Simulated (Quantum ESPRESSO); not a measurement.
# Magnetic state of CrTe from several starts

A self-consistent run ends on one state, which hangs on the start. Several orders of CrTe are started in Quantum ESPRESSO and their energies compared.

Method: LDA; plane waves with GBRV 1.5 LDA potentials, no spin-orbit coupling, in Quantum ESPRESSO 7.5.

Report form: the programs' logs are mostly left out.

**1. Starting point**

The structure is hexagonal, space group P6_3/mmc (No. 194). The conventional cell has a = 3.981 Å, b = 3.981 Å, c = 6.211 Å, α = 90.00°, β = 90.00°, γ = 120.00°. Nearest to Cr lie 6 Te at 2.77 Å and 2 Cr at 3.11 Å. Te has 6 Cr at 2.77 Å nearest. Farther neighbours and most contacts between anions are not listed.

The cell comes from the Crystallography Open Database.

**2. Start 1: ferro ++**

The signs are those of the starting moments on the seeded atoms, the atoms that are given a moment.

pw.in reads:

```
&CONTROL
  calculation = 'scf'
  prefix = 'pwscf'
  outdir = './tmp'
  pseudo_dir = './pseudo'
  disk_io = 'nowf'
/
&SYSTEM
  ibrav = 0
  nat = 4
  ntyp = 2
  ecutwfc = 40
  ecutrho = 280
  nbnd = 31
  occupations = 'smearing'
  smearing = 'fd'
  degauss = 0.00367493
  nspin = 2
  starting_magnetization(1) = 0.2143
  starting_magnetization(2) = 0
/
&ELECTRONS
  conv_thr = 8d-09
  electron_maxstep = 150
  mixing_beta = 0.3
/
ATOMIC_SPECIES
Cr     51.9961 cr_lda_v1.5.uspp.F.UPF
Te    127.6000 te_lda_v1.uspp.F.UPF
CELL_PARAMETERS angstrom
   3.9810000000    0.0000000000    0.0000000000
  -1.9905000000    3.4476471325    0.0000000000
   0.0000000000    0.0000000000    6.2110000000
ATOMIC_POSITIONS crystal
Cr      0.0000000000    0.0000000000    0.0000000000
Cr      0.0000000000    0.0000000000    0.5000000000
Te      0.3333333333    0.6666666667    0.2500000000
Te      0.6666666667    0.3333333333    0.7500000000
K_POINTS automatic
6 6 6 0 0 0
```

Command:

```sh
$ OMP_NUM_THREADS=1 mpirun -n 4 pw.x -nk 4 -in pw.in > pw.out
```

It took 21 s on 4 MPI ranks of Arm Neoverse V1, shared host; peak memory 0.49 GiB.

Spin moment in the atom's sphere by atom:

```csv
atom,spin moment in the atom's sphere (μB)
Cr1,3.20
Cr2,3.20
Te3,-0.06
Te4,-0.06
```

Read from the output:

```
smearing term TS       : 0.02491 eV
magnetization          : 6.873 μB
absolute magnetization : 7.207 μB
final state            : ferromagnetic
```

**3. Start 2: antiferro +−**

pw.in: that of step 2 with these lines changed.

```diff
@@ -10,6 +10,6 @@
   nat = 4
-  ntyp = 2
+  ntyp = 3
   ecutwfc = 40
   ecutrho = 280
-  nbnd = 31
+  nbnd = 28
   occupations = 'smearing'
@@ -19,3 +19,4 @@
   starting_magnetization(1) = 0.2143
-  starting_magnetization(2) = 0
+  starting_magnetization(2) = -0.2143
+  starting_magnetization(3) = 0
 /
@@ -27,3 +28,4 @@
 ATOMIC_SPECIES
-Cr     51.9961 cr_lda_v1.5.uspp.F.UPF
+Cr1    51.9961 cr_lda_v1.5.uspp.F.UPF
+Cr2    51.9961 cr_lda_v1.5.uspp.F.UPF
 Te    127.6000 te_lda_v1.uspp.F.UPF
@@ -34,4 +36,4 @@
 ATOMIC_POSITIONS crystal
-Cr      0.0000000000    0.0000000000    0.0000000000
-Cr      0.0000000000    0.0000000000    0.5000000000
+Cr1     0.0000000000    0.0000000000    0.0000000000
+Cr2     0.0000000000    0.0000000000    0.5000000000
 Te      0.3333333333    0.6666666667    0.2500000000
```

Wall time 26 s (4 MPI ranks); peak memory 0.51 GiB.

Spin moment in the atom's sphere by atom:

```csv
atom,spin moment in the atom's sphere (μB)
Cr1,3.05
Cr2,-3.05
Te3,0.00
Te4,0.00
```

This step gave:

| Property | Result |
| --- | --- |
| smearing term TS | 0.03562 eV |
| magnetization | 0 μB |
| absolute magnetization | 6.743 μB |
| final state | antiferromagnetic |

**4. Run 3, typed as antiferro q=(0,0,1/2) +−+−**

This order needs a doubled cell of 8 atoms. The wavevector q is in fractions of the reciprocal vectors of the crystal's primitive cell, as the cells of these inputs are built from it; moments change sign between cells as cos(2π q·R).

pw.in: that of step 3 with these lines changed.

```diff
@@ -9,3 +9,3 @@
   ibrav = 0
-  nat = 4
+  nat = 8
   ntyp = 3
@@ -13,3 +13,3 @@
   ecutrho = 280
-  nbnd = 28
+  nbnd = 52
   occupations = 'smearing'
@@ -23,3 +23,3 @@
 &ELECTRONS
-  conv_thr = 8d-09
+  conv_thr = 1.6d-08
   electron_maxstep = 150
@@ -34,3 +34,3 @@
   -1.9905000000    3.4476471325    0.0000000000
-   0.0000000000    0.0000000000    6.2110000000
+   0.0000000000    0.0000000000   12.4220000000
 ATOMIC_POSITIONS crystal
@@ -38,5 +38,9 @@
 Cr2     0.0000000000    0.0000000000    0.5000000000
-Te      0.3333333333    0.6666666667    0.2500000000
-Te      0.6666666667    0.3333333333    0.7500000000
+Cr1     0.0000000000    0.0000000000    0.2500000000
+Cr2     0.0000000000    0.0000000000    0.7500000000
+Te      0.3333333333    0.6666666667    0.1250000000
+Te      0.3333333333    0.6666666667    0.6250000000
+Te      0.6666666667    0.3333333333    0.3750000000
+Te      0.6666666667    0.3333333333    0.8750000000
 K_POINTS automatic
-6 6 6 0 0 0
+6 6 3 0 0 0
```

Run time: 51 s. Hardware: 4 MPI ranks; peak memory 0.95 GiB; 3.4 min of CPU time.

Spin moment in the atom's sphere by atom:

| atom | spin moment in the atom's sphere (μB) |
| --- | --- |
| Cr1 | 3.13 |
| Cr2 | -3.13 |
| Cr3 | 3.13 |
| Cr4 | -3.13 |
| Te5 | -0.06 |
| Te6 | 0.06 |
| Te7 | 0.00 |
| Te8 | 0.00 |

This step gave:

| Quantity | Value |
| --- | --- |
| smearing term TS | 0.04425 eV |
| magnetization | 0 μB |
| absolute magnetization | 13.95 μB |
| final state | antiferromagnetic |

**5. Run 4 (no spin polarisation)**

pw.in reads:

```
&CONTROL
  calculation = 'scf'
  prefix = 'pwscf'
  outdir = './tmp'
  pseudo_dir = './pseudo'
  disk_io = 'nowf'
/
&SYSTEM
  ibrav = 0
  nat = 4
  ntyp = 2
  ecutwfc = 40
  ecutrho = 280
  nbnd = 28
  occupations = 'smearing'
  smearing = 'fd'
  degauss = 0.00367493
/
&ELECTRONS
  conv_thr = 8d-09
  electron_maxstep = 150
  mixing_beta = 0.3
/
ATOMIC_SPECIES
Cr     51.9961 cr_lda_v1.5.uspp.F.UPF
Te    127.6000 te_lda_v1.uspp.F.UPF
CELL_PARAMETERS angstrom
   3.9810000000    0.0000000000    0.0000000000
  -1.9905000000    3.4476471325    0.0000000000
   0.0000000000    0.0000000000    6.2110000000
ATOMIC_POSITIONS crystal
Cr      0.0000000000    0.0000000000    0.0000000000
Cr      0.0000000000    0.0000000000    0.5000000000
Te      0.3333333333    0.6666666667    0.2500000000
Te      0.6666666667    0.3333333333    0.7500000000
K_POINTS automatic
6 6 6 0 0 0
```

The job ended after 10 s (4 MPI ranks; peak memory 0.41 GiB; 41 s of CPU time).

This step gave:

```
smearing term TS : 0.1117 eV
final state      : non-magnetic (no spin polarisation)
```

**6. Ranking**

An order is kept where moments of 0.15 μB or more survive with the typed signs; meshes match where a doubled cell samples the same k points as the first cell.

Orders:

```
                     start        final state  typed order kept  energy over the lowest (meV a seeded atom)  largest site moment (μB)  net moment (μB a cell of the first run)  mesh matched  CPU time (s)
                  ferro ++      ferromagnetic               yes                                       2.486                     3.202                                    6.873           yes          82.4
              antiferro +-  antiferromagnetic               yes                                       32.53                     3.047                                        0           yes         103.5
antiferro q=(0,0,1/2) +-+-  antiferromagnetic               yes                                           0                     3.126                                        0           yes           202
      no spin polarisation       non-magnetic                 -                                       773.2                         0                                        0           yes         41.28
```

**7. Energy mapping**

E = −Σ J e·e over ordered pairs of unit vectors, so each pair counts twice. As many shells are taken as there are differences of energy, so the couplings are solved for and no residual tests the model; further shells are folded in, and shells whose pairs keep their relative signs in all orders cancel and are not probed. Couplings from the energies:

| pair | distance (Å) | neighbours an atom | J (meV) |
| --- | --- | --- | --- |
| Cr-Cr | 3.106 | 2 | 7.512 |
| Cr-Cr | 6.211 | 2 | -4.378 |

**8. Summary of results**

```
lowest state found                                                     : antiferromagnetic (from antiferro q=(0,0,1/2) +-+-)
largest site moment                                                    : 3.13 μB
next state with moments                                                : ferromagnetic, 2.49 meV a seeded atom higher
state without moments                                                  : 773 meV a seeded atom higher
J of the weightiest shell (Cr-Cr, 3.11 Å; E = −Σ J e·e, ordered pairs) : 7.51 meV
```

What this shows: The two lowest states lie so close that the mesh, the smearing, the functional or spin–orbit coupling could swap them. Forming the moments gains more than four times the spread of the orders, as local moments do. The largest moment changes by 4.8 % between the kept orders, as for well localised moments. This is the lowest of 4 collinear or spinless starts, no proof of the ground state.

[Logs and program files are shortened in this print: banners, set-up blocks, solver, clock and traceback lines can be left out without a mark of their own.]

[Logs are printed without paths, hosts, clocks, repeated set-up lines and the standing remarks that a program may print on its own settings, such as how far it seeks lower states.]

[Hosts, paths, dates, database ids (printed as entryN), source tags and the programs' standing remarks are cut or masked in the printed files.]

[Where a cell is said to come from a database of computed structures, the database is the Materials Project.]
